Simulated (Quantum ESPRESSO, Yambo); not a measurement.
Planning a run of Yambo 5.3.0 on ZrS2 (P-3m1). The input:

```
optics
bss
bse
em1s
dipoles
rim_cut
RandQpts= 1000000
RandGvec= 1 RL
Chimod= "HARTREE"
BSKmod= "SEX"
BSEmod= "resonant"
BSSmod= "h"
BSENGexx= 20 Ry
BSENGBlk= 4 Ry
% BSEQptR
 1 | 1 |
%
% BSEBands
 17 | 34 |
%
% BEnRange
 0 | 8 | eV
%
% BDmRange
 0.1 | 0.1 | eV
%
BEnSteps= 161
% BLongDir
 1 | 0 | 0 |
%
% BndsRnXs
 9 | 56 |
%
NGsBlkXs= 4 Ry
% LongDrXs
 1 | 1 | 1 |
%
% KfnQP_E
 1.254 | 1.0 | 1.0 |
%
BSHayTrs= -0.02
FFTGvecs= 30 Ry
```

```sh
OMP_NUM_THREADS=2 mpirun -n 2 yambo -F bse4.in -J bse4,bse3_W -C bse4 > bse4.log
```

The stored states that it reads are on a 6×6×4 mesh. It takes space group P-3m1 (No. 164, trigonal). The conventional cell has a = 3.691 Å, b = 3.691 Å, c = 6.041 Å, α = 90.00°, β = 90.00°, γ = 120.00°. Zr has 6 S at 2.57 Å nearest. Nearest to S lie 3 Zr at 2.57 Å. Farther neighbours and most contacts between anions are not listed.

Q: How long will it take on 2 MPI ranks of Arm Neoverse V1, shared host, and how much memory?

It took 3.2 min; on shared hardware allow 96 s to 6.4 min. Peak host memory was 1.8 GiB.

The kernel grows as the square of the matrix size, and full diagonalisation as its cube.

[Paths, hosts, dates, memory and timing lines, banners, echoed tables and standing remarks are left out of the program output.]

[Logs are printed without paths, hosts, clocks, repeated set-up lines and the standing remarks that a program may print on its own settings, such as how far it seeks lower states.]

[Runs of the session that timed out or met a known fault of the program may be left out.]

[Hosts, paths, dates, database ids (printed as entryN), source tags and the programs' standing remarks are cut or masked in the printed files.]

[This study's Quantum ESPRESSO runs used version 7.5.]
